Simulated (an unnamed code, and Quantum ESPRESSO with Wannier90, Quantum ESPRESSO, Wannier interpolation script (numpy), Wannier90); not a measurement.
## Do two codes agree on the Hall response of Fe?

The same cell of Fe goes through two programs. Which numbers are robust?

Calculated with the unnamed code, and Quantum ESPRESSO with Wannier90; PBEsol, plane waves, spinors with spin–orbit coupling; Wannier interpolation.

**What experiment says.** Anomalous Hall conductivity: 1032 S/cm (counted along the magnetisation); bulk iron, as quoted in X. Wang, D. Vanderbilt, J. R. Yates and I. Souza, arXiv:0708.0858 (2007), Table II.

**1. Starting point**

It takes space group Im-3m (No. 229, cubic). The conventional cell has a = 2.840 Å, b = 2.840 Å, c = 2.840 Å, α = 90.00°, β = 90.00°, γ = 90.00°. Nearest to Fe lie 8 Fe at 2.46 Å.

The cell is taken from the Crystallography Open Database. 

**2. Self-consistent run, the unnamed code**

Anomalous and spin Hall currents need spin–orbit coupling here, so the states are spinors from the start. The run fixes the density and the energy scale for the windows of the Wannier step. With the coupling on, the direction of the moments lowers the symmetry and decides which components may be finite. A path through the zone is solved too, as a test for the model.

Starting order: parallel moments, majority spin along (0.00, 0.00, 1.00).

File input.yaml:

```yaml
crystal:
  lattice:
    - [-1.4201633333, 1.4201633333, 1.4201633333]
    - [1.4201633333, -1.4201633333, 1.4201633333]
    - [1.4201633333, 1.4201633333, -1.4201633333]
  atoms:
    - { symbol: Fe, position: [0.0, 0.0, 0.0], spin: 2.8, spin_axis: [0.0, 0.0, 1.0] }
kpoints:
  mp_grid: { grid: [10, 10, 10] }
  band_path:
    path:
      - [0.0, 0.0, 0.0]
      - [0.5, -0.5, 0.5]
      - [0.0, 0.0, 0.5]
      - [0.0, 0.0, 0.0]
      - [0.25, 0.25, 0.25]
      - [0.5, -0.5, 0.5]
    npoints: 15
scf:
  occupations: { method: fermi_dirac, width: 0.05 }
  n_extra_bands: 12
  max_iter: 120
hamiltonian:
  xc: pbesol
  pseudopotentials: { kind: nc_fr }
magnetization:
  noncollinear: true
  spin_orbit: true
basis:
  ecutwfc: 980.0
output:
  write_bands: true
  eigenvalues: true
checkpoint:
  write: ck
```

Started as:

```bash
$ dft run input.yaml --threads 4 --pin off --max-ram 8192MiB --backend cpu --events-out ev --progress --plain --runs-dir out
```

Numbers of over 12 decimals in the logs are rounded to 6 here.

Output:

```text
Warning: basis.ecutwfc = 980 eV is below the records' recommended 1224.512381 eV, and the density's cutoff is lower with it unless basis.ecutrho_ratio is high enough to keep the records' density cutoff: compare with a run at a higher cutoff
scf.n_extra_bands = 12 over 16 filled bands (N_el = 16.0): the run solves 28 bands
Engine: dft, aarch64-unknown-linux-gnu
Pseudopotentials: kind: nc_fr
[...]
k-point 0: bands = [... 12 lower, 15.9069, 17.1070, 17.1154, 17.8738, 17.8946, 17.9261, 19.9169, 19.9178, ... 8 higher]
  k-point 1: bands = [... 12 lower, 16.1006, 17.0071, 17.1205, 17.7671, 17.8597, 18.1421, 19.7793, 19.9234, ... 8 higher]
  k-point 2: bands = [... 12 lower, 16.7044, 16.9054, 17.1519, 17.4299, 17.6891, 18.8081, 19.5879, 19.9620, ... 8 higher]
  k-point 101: bands = [... 12 lower, 18.2708, 18.3055, 18.3406, 20.5849, 20.6213, 20.6563, 27.7947, 27.8568, ... 8 higher]
[key lines of the parts left out:]
SCF converged after 13 iterations
Magnetization: |M| = 2.1521 μB,  M = (-0.0000, -0.0000, +2.1521) μB
Free energy (F): -3406.726915 eV
Fermi energy:    18.191719 eV
```

Elapsed: 22 s, on 4 threads of Arm Neoverse N1, shared host; peak memory 0.43 GiB.

This step gave:

```
Fermi energy  : 18.19 eV
magnetization : 2.152 μB
```

The run ends ferromagnetic, in the typed pattern.

The cutoff lies under the one recommended for these potentials, to save time; total energies need not be converged at it.

**3. The Wannier set**

The dense sums are done on a tight-binding model made from this coarse mesh. The frozen window covers the Fermi energy, where the model has to be best; the outer window reaches high to give the trial orbitals states to project on.

Trial orbitals: Fe 4s, Fe 4p and Fe 3d (18 spinor functions). The windows are counted from the Fermi energy of the run before: outer to 48.0 eV above it, frozen to 3.0 eV.

input.yaml, the sections that differ from step 2:

```yaml
kpoints:
  mp_grid: { grid: [10, 10, 10] }
checkpoint:
  read: ck
  post_process_only: true
output:
  wannier:
    kmesh: [7, 7, 7]
    projections:
      - { species: Fe, l: s, shell: 4 }
      - { species: Fe, l: p, shell: 4 }
      - { species: Fe, l: d, shell: 3 }
    seedname: w
    disentanglement:
      window: [9.57, 66.19]
      frozen_window: [9.57, 21.19]
      conv_tol: 1.0e-07
      mix: 1.0
    minimise: true
    conv_tol: 1.0e-05
    max_iter: 1500
    write_tb: true
    ahc: { kmesh: [21, 21, 21], sigma_tolerance_s_per_cm: 10.0 }
# crystal, scf, hamiltonian, magnetization, basis: as in step 2
```

Output:

```text
[...]
Fe: the file doesn't list 4p, so it is added from the neutral free atom
[...]
Crystal: 1 atoms, lattice volume = 11.457 Å³
Basis set: ecut = 980 eV, 791 PW (Γ)
Bands: 28, of which v1, the nominal top of the filled ones, is band 16 counted from 1 (15 counted from 0)
Symmetry: 8 space group operations + 8 with time reversal
[...]
k-points: 102 of 1000 (time reversal used)
[...]
k-point 2: bands = [... 12 lower, 16.7044, 16.9054, 17.1519, 17.4299, 17.6891, 18.8081, 19.5879, 19.9620, ... 8 higher]
  k-point 101: bands = [... 12 lower, 18.2708, 18.3055, 18.3406, 20.5849, 20.6213, 20.6563, 27.7947, 27.8568, ... 8 higher]
Wannier search: line search 1 of at most 1500: gauge-dependent spread (as the search counts it) 6.5102649 Å², largest recent change 2.5e0 Å² and fall left 2.0e-2 Å² against conv_tol 1.0e-5 Å², 0 stops escaped
[key lines of the parts left out:]
Magnetization: |M| = 2.1521 μB,  M = (-0.0000, -0.0000, +2.1521) μB
Free energy (F): -3406.726915 eV
Fermi energy:    18.191719 eV
```

Elapsed: 86 s, on 4 threads; peak memory 1.1 GiB; 5.1 min of CPU time.

Read from the output:

| Item | Value |
| --- | --- |
| gauge-invariant spread | 10.37 Å² |
| total spread | 12.79 Å² |
| line searches of the spread | 40 |
| subspace iterations | 42 |
| mean miss of frozen states between mesh points | 0.004517 eV |

The run warns that some states missed the solver's threshold; the test on the path below shows whether that reached the model.

**4. Sums over the zone**

The Berry curvature peaks sharply where spin–orbit coupling splits states near the Fermi energy, so the sum is repeated on finer meshes, and a temperature smooths the occupation step.

A script picks the subspace from the projections, lowers the spread by a short descent, and takes spin and orbital operators from the orthonormalised projections. Pairs of states closer than 0.02 eV are damped in the spin and orbital sums (the key broadening serves the optics alone). Meshes are rounded to multiples of the Wannier mesh, and the results are averaged over the point group, which imposes its zeros and equalities. The tops of the windows are set anew from the energies on the Wannier mesh. The key l_leaves_out drops the listed p shells from the orbital operator. Vectors are given as (σ_yz, σ_zx, σ_xy). The axis is that of the majority spin, which the programs print as a positive magnetization (up less down electrons); the magnetic moment of electrons points against their spin, so papers that count along it give the other sign.

File berry.in:

```
seed = w
model = projections
fermi_energy = 18.19172
temperature = 300
threads = 4
electrons = 8
moments = 0.000 0.000 2.140
meshes = 49 49 49  105 105 105  154 154 154
reduce_mesh = true
outer_window = 9.57 64.28
frozen_window = 9.57 21.19
subspace_iterations = 15
spread_steps = 150
start = atomic
l_leaves_out = 2  # p shells of the metals
broadening = 0.05
plane = -0.0 -0.5 -0.5  0 1 0  0 0 1
plane_points = 61
node_window = 0.2
node_mesh = 14
tight_binding_limit = true
bands_file = bands.tsv
path = 0 0 0  0.5 -0.5 0.5  0 -0 0.5  0 0 0  0.25 0.25 0.25  0.5 -0.5 0.5
check_window = 1.5
```

Started as:

```bash
$ python berry.py berry.in
```

Output:

```text
Wannier interpolation of Berry-phase quantities

 bands 44, functions 18, k-points 343 (7 7 7), neighbours 12
 states in the outer window: 28 to 35; frozen: 10 to 12
 subspace: Omega_I = 10.6084 A^2 after 15 iterations; least singular value of the projections 7.12e-02; spread descent 15 steps; share on the trial orbitals 0.9907
 total spread 17.2252 A^2
   n      centre (A)                     spread (A^2)
   1    0.0000    0.0000    0.0000     1.3775
   2    0.0000    0.0000    0.0000     1.4112
   3    0.0000    0.0000    0.0000     1.5815
   4    0.0000    0.0000    0.0000     1.6289
   5    0.0000    0.0000    0.0000     1.5815
   6    0.0000    0.0000    0.0000     1.6288
[...]
sums are averaged over 16 operations of the point group (8 with time reversal)
 Fermi level of the model for 8 electrons at 300 K: 18.1917 eV (+0 meV from the typed one)

 bands on the path within 1.5 eV of the Fermi level: miss against the run's own, r.m.s. 6.2 meV, largest 25 meV (649 levels)
 model ready after 28 s

 anomalous Hall conductivity at the Fermi level (S/cm)
   mesh            T = 0: yz          zx          xy    |  T: yz          zx          xy       seconds   points summed
   49   49   49          0.0         0.0      -854.6  |         0.0         0.0      -766.5      30.0    117649
  105  105  105          0.0         0.0      -771.5  |         0.0         0.0      -738.0      25.0     98784
  154  154  154          0.0         0.0      -761.4  |         0.0         0.0      -703.5      75.4    286062
 mesh 49 49 49: spin Hall z:xy x:yz y:zx     130.7     575.2     562.2; orbital    2458.6    2421.1    2484.9; Nernst   0.000   0.000  -0.058
 mesh 105 105 105: spin Hall z:xy x:yz y:zx     125.5     600.9     618.8; orbital    2426.2    2425.6    2431.5; Nernst   0.000   0.000   0.034
 mesh 154 154 154: spin Hall z:xy x:yz y:zx     125.9     627.1     630.5; orbital    2432.5    2437.7    2440.5; Nernst   0.000   0.000   0.105
 without the off-diagonal position elements, mesh 105 105 105, at T:         0.0         0.0      -733.5
 largest part removed by the averaging on the shifted mesh 49 49 49 (noise of model and mesh): ahc 17, shc 157, ohc 38

 at the Fermi level, T = 300 K: states below 8.000, density of states 1.004 /eV a cell
 anomalous Nernst conductivity yz zx xy (A/(m K)):     0.000     0.000     0.105
 plasma energies xx yy zz (eV):    6.440    6.440    6.423
 spin moment of the model (muB):    0.000    0.000    2.216
 orbital moment about the atoms (muB):   0.0000   0.0000   0.0513
 spin Hall conductivity ((hbar/e) S/cm); rows current, columns field
   x         0.0        0.0        0.0
             0.0        0.0      627.1
             0.0     -630.5        0.0
   y         0.0        0.0     -627.1
             0.0        0.0        0.0
           630.5        0.0        0.0
   z         0.0      125.9        0.0
          -125.9        0.0        0.0
             0.0        0.0        0.0
 orbital (atom-centred) Hall conductivity ((hbar/e) S/cm); rows current, columns field
   x         0.0        0.0        0.0
             0.0        0.0     2437.7
             0.0    -2440.5        0.0
   y         0.0        0.0    -2437.7
             0.0        0.0        0.0
          2440.5        0.0        0.0
   z         0.0     2432.5        0.0
         -2432.5        0.0        0.0
             0.0        0.0        0.0
[...]
curvature map on 61 x 61 points: largest |Omega| x y z (A^2)        2.1        2.1        7.1

 touching points of neighbouring bands within 0.2 eV: 16 found (6 s; the search isn't exhaustive)
    k (fractional)              lower band  E-EF (eV)  Chern number
   0.2624  -0.2624   0.4595        7       0.165 line or unresolved
  -0.2624   0.2624   0.4595        7       0.165 line or unresolved
  -0.4736  -0.4736   0.4736        6       0.092       +1
   0.4697  -0.4697   0.2647        7       0.189 line or unresolved
  -0.3946   0.3946  -0.2328        7      -0.120 line or unresolved
   0.3946  -0.3946  -0.2328        7      -0.120 line or unresolved
   0.2333   0.2333  -0.2333        9      -0.002 line or unresolved
  -0.2294   0.2294   0.2193        9      -0.067 line or unresolved
   0.2294  -0.2294   0.2193        9      -0.067 line or unresolved
  -0.2251   0.2251  -0.2539        9       0.045 line or unresolved
   0.2251  -0.2251  -0.2539        9       0.045 line or unresolved
  -0.2522   0.2522   0.4298        7       0.061 line or unresolved
   0.2522  -0.2522   0.4298        7       0.061 line or unresolved
  -0.2333  -0.2333   0.2333        9      -0.002 line or unresolved
   0.2577  -0.2577  -0.2244        9       0.065 line or unresolved
  -0.2577   0.2577  -0.2244        9       0.065 line or unresolved

 done after 182 s
```

The job ended after 3.1 min (4 threads; peak memory 0.63 GiB; 11 min of CPU time).

The model follows the run's bands within 1.5 eV of the Fermi energy to 6.2 meV r.m.s. and 25 meV at worst, inside the 50 and 400 meV that were set as limits.

On the meshes from coarse to fine the Hall conductivity along the spin axis at 300 K reads -766, -738 and -704 S/cm. The last step changes it by about 5 %, in the same direction as the step before and not much less, so it is still drifting.

On the meshes from coarse to fine the spin Hall component z:xy at 300 K reads 131, 126 and 126 (hbar/e) S/cm. The last step changes it by under 1 %, so at the Fermi energy the sum has settled for this model.

T = 300 K, mesh [154, 154, 154]. Anomalous Hall conductivity, xy against shift of the Fermi energy, zero at the neutral filling:

| shift of the Fermi energy (eV) | anomalous Hall conductivity, xy (S/cm) |
| --- | --- |
| -1.50 | 497 |
| -1.40 | -10.5 |
| -1.30 | -410 |
| -1.20 | -761 |
| -1.10 | -1066 |
| -1.00 | -945 |
| -0.90 | -663 |
| -0.80 | 311 |
| -0.65 | 186 |
| -0.55 | -55.3 |
| -0.45 | -307 |
| -0.35 | -605 |
| -0.25 | -669 |
| -0.15 | -666 |
| -0.05 | -698 |
| 0.00 | -704 |
| 0.05 | -709 |
| 0.15 | -616 |
| 0.25 | -649 |
| 0.35 | -666 |
| 0.45 | -474 |
| 0.55 | -426 |
| 0.65 | -412 |
| 0.80 | -386 |
| 0.90 | -386 |
| 1.00 | -395 |
| 1.10 | -402 |
| 1.20 | -412 |
| 1.30 | -436 |
| 1.40 | -480 |
| 1.50 | -360 |

T = 300 K, mesh [154, 154, 154]. Table of spin Hall conductivity, z:xy by shift of the Fermi energy, zero at the neutral filling:

shift of the Fermi energy (eV), spin Hall conductivity, z:xy ((hbar/e) S/cm) and a bar from the least value:
```
    -1.50       -259 ##
    -1.40       -222 ###
    -1.30       -302 
    -1.20       -219 ###
    -1.10        -43 #########
    -1.00        121 ###############
    -0.90        533 ##############################
    -0.80        112 ###############
    -0.65         35 ############
    -0.55         46 #############
    -0.45         16 ###########
    -0.35        -49 #########
    -0.25          4 ###########
    -0.15         72 #############
    -0.05        109 ###############
     0.00        126 ###############
     0.05        127 ###############
     0.15         73 #############
     0.25         68 #############
     0.35         46 ############
     0.45        -40 #########
     0.55        -57 #########
     0.65        -57 #########
     0.80        -45 #########
     0.90        -34 ##########
     1.00        -24 ##########
     1.10        -14 ##########
     1.20          0 ###########
     1.30         22 ############
     1.40         50 #############
     1.50         95 ##############
```

**5. Self-consistent run, Quantum ESPRESSO**

The second program starts from the same cell and the same pattern of moments (typed as fractions of the valence charge, somewhat larger).

Starting order: parallel moments, majority spin along (0.00, 0.00, 1.00).

File scf.in:

```
&control
  calculation = 'scf', prefix = 'w', outdir = './tmp', pseudo_dir = './pseudo'
/
&system
  ibrav = 0, nat = 1, ntyp = 1
  ecutwfc = 77
  occupations = 'smearing', smearing = 'fd', degauss = 0.003675
  nbnd = 29
  noncolin = .true., lspinorb = .true.
  starting_magnetization(1) = 0.262, angle1(1) = 0.0000, angle2(1) = 0.0000
/
&electrons
  conv_thr = 1e-09, mixing_beta = 0.4, mixing_mode = 'plain', electron_maxstep = 100
/
CELL_PARAMETERS angstrom
 -1.42016333 1.42016333 1.42016333
 1.42016333 -1.42016333 1.42016333
 1.42016333 1.42016333 -1.42016333
ATOMIC_SPECIES
 Fe 1.0 Fe.upf
ATOMIC_POSITIONS crystal
 Fe 0.00000000 0.00000000 0.00000000
K_POINTS automatic
 10 10 10 0 0 0
```

Started as:

```bash
$ OMP_NUM_THREADS=1 mpirun -n 4 pw.x -nk 4 -in scf.in > scf.out
```

Output:

```text
[excerpt: banner, timings and solver notes left out]
Program PWSCF v.7.5 starts
     bravais-lattice index     =            0
     lattice parameter (alat)  =       4.6483  a.u.
     unit-cell volume          =      77.3164 (a.u.)^3
     number of atoms/cell      =            1
     number of atomic types    =            1
     number of electrons       =        16.00
     number of Kohn-Sham states=           29
[...]
Called by *egterg:
     Called by h_psi:
     General routines
     Parallel routines
=------------------------------------------------------------------------------=
   JOB DONE.
=------------------------------------------------------------------------------=
=------------------------------------------------------------------------------=
   JOB DONE.
=------------------------------------------------------------------------------=
[key lines of the parts left out:]
total magnetization       =     0.00     0.00     2.15 Bohr mag/cell
!    total energy              =    -250.39860019 Ry
the Fermi energy is    18.1986 ev
convergence has been achieved in  13 iterations
```

Read from the output:

```yaml
fermi_energy: 18.20 eV
magnetization: 0, 0, 2.15 μB
absolute_magnetization: 2.28 μB
```

The run ends ferromagnetic, in the typed pattern.

**6. States on the Wannier mesh**

This interface needs every point of a uniform mesh, without symmetry, and many empty states for the outer window.

File nscf.in:

```
&control
  calculation = 'nscf', prefix = 'w', outdir = './tmp', pseudo_dir = './pseudo', verbosity = 'low'
/
&system
  ibrav = 0, nat = 1, ntyp = 1
  ecutwfc = 77
  occupations = 'smearing', smearing = 'fd', degauss = 0.003675
  nbnd = 46
  noncolin = .true., lspinorb = .true.
  starting_magnetization(1) = 0.262, angle1(1) = 0.0000, angle2(1) = 0.0000
  nosym = .true., noinv = .true.
/
&electrons
  conv_thr = 1e-09, mixing_beta = 0.4, mixing_mode = 'plain', electron_maxstep = 100, diago_full_acc = .true.
/
CELL_PARAMETERS angstrom
 -1.42016333 1.42016333 1.42016333
 1.42016333 -1.42016333 1.42016333
 1.42016333 1.42016333 -1.42016333
ATOMIC_SPECIES
 Fe 1.0 Fe.upf
ATOMIC_POSITIONS crystal
 Fe 0.00000000 0.00000000 0.00000000
K_POINTS crystal
343
 0.0000000000 0.0000000000 0.0000000000 0.00291545
 0.0000000000 0.0000000000 0.1428571429 0.00291545
 0.0000000000 0.0000000000 0.2857142857 0.00291545
 ... (the rest of the uniform mesh)
```

Started as:

```bash
$ OMP_NUM_THREADS=1 mpirun -n 4 pw.x -nk 4 -in nscf.in > nscf.out
```

Output:

```text
[excerpt: banner, timings and solver notes left out]
[banner, memory and clock lines left out]
     bravais-lattice index     =            0
     lattice parameter (alat)  =       4.6483  a.u.
     unit-cell volume          =      77.3164 (a.u.)^3
     number of atoms/cell      =            1
     number of atomic types    =            1
     number of electrons       =        16.00
     number of Kohn-Sham states=           46
     kinetic-energy cutoff     =      77.0000  Ry
     charge density cutoff     =     308.0000  Ry
[...]
new r_m :   0.4125 (alat units)  1.9174 (a.u.) for type    1
     The potential is recalculated from file :
     ./tmp/w.save/charge-density
     Starting wfcs are   20 randomized atomic wfcs +   26 random wfcs
     Band Structure Calculation
     End of band structure calculation
     Number of k-points >= 100: set verbosity='high' to print the bands.
     the Fermi energy is    18.2576 ev
     (compare with:    18.1986 eV, computed in scf)
     XML data file, pseudopotentials, collected wavefunctions
```

**7. The interface to Wannier90**

Overlaps between neighbouring points give spreads and the position operator; the spin matrices serve the spin current.

File pw2wan.in:

```
&inputpp
  outdir = './tmp', prefix = 'w', seedname = 'w'
  write_mmn = .true., write_amn = .true., write_spn = .true., spn_formatted = .true., write_uHu = .true.
/
```

Started as:

```bash
$ OMP_NUM_THREADS=1 mpirun -n 4 pw2wannier90.x -in pw2wan.in > pw2wannier90.out
```

Output:

```text
[excerpt: banner, timings and solver notes left out]
[banner, memory and clock lines left out]
     Reading nscf_save data
     ./tmp/w.save/
     IMPORTANT: XC functional enforced from input :
     Exchange-correlation= PBESOL
                           (   1   4  10   8   0   0   0)
     Any further DFT definition will be discarded
     Please, verify this is what you really want
     Reading collected, re-writing distributed wavefunctions
      Spin CASE ( non-collinear )
  Wannier mode is: standalone
  -----------------
  *** Reading nnkp
  -----------------
[...]
0.000000    0.000000    0.000000  0  1  1    1.000000
    0.000000    0.000000    0.000000  1  1  1    1.000000
[... cut ...]
  MMN calculated
  ------------------
  *** Compute  Spin
  ------------------
  Number of local k points =      343
     341     342     343
  SPIN calculated
  ----------------
  *** Compute Orb
  ----------------
  *** Compute  uHu
  Number of local k points =      343
     341     342     343
  uHu calculated
  *** SHC terms are not computed
  ----------------
  *** Write bands
  ----------------
  *** Plot info is not printed
  *** Parity info is not printed
  ------------
  *** Stop pp
  ------------
     Internal routines:
     Internal routines:
```

(Continued in part 2 of 2.)

[Logs and program files are shortened in this print: banners, set-up blocks, solver, clock and traceback lines can be left out without a mark of their own.]

[Logs are printed without paths, hosts, clocks, repeated set-up lines and the standing remarks that a program may print on its own settings, such as how far it seeks lower states.]

[Hosts, paths, dates, database ids (printed as entryN), source tags and the programs' standing remarks are cut or masked in the printed files.]

[Where a cell is said to come from a database of computed structures, the database is the Materials Project.]

[Lattice constants of own cells that a recipe calls measured were typed without a cited source.]
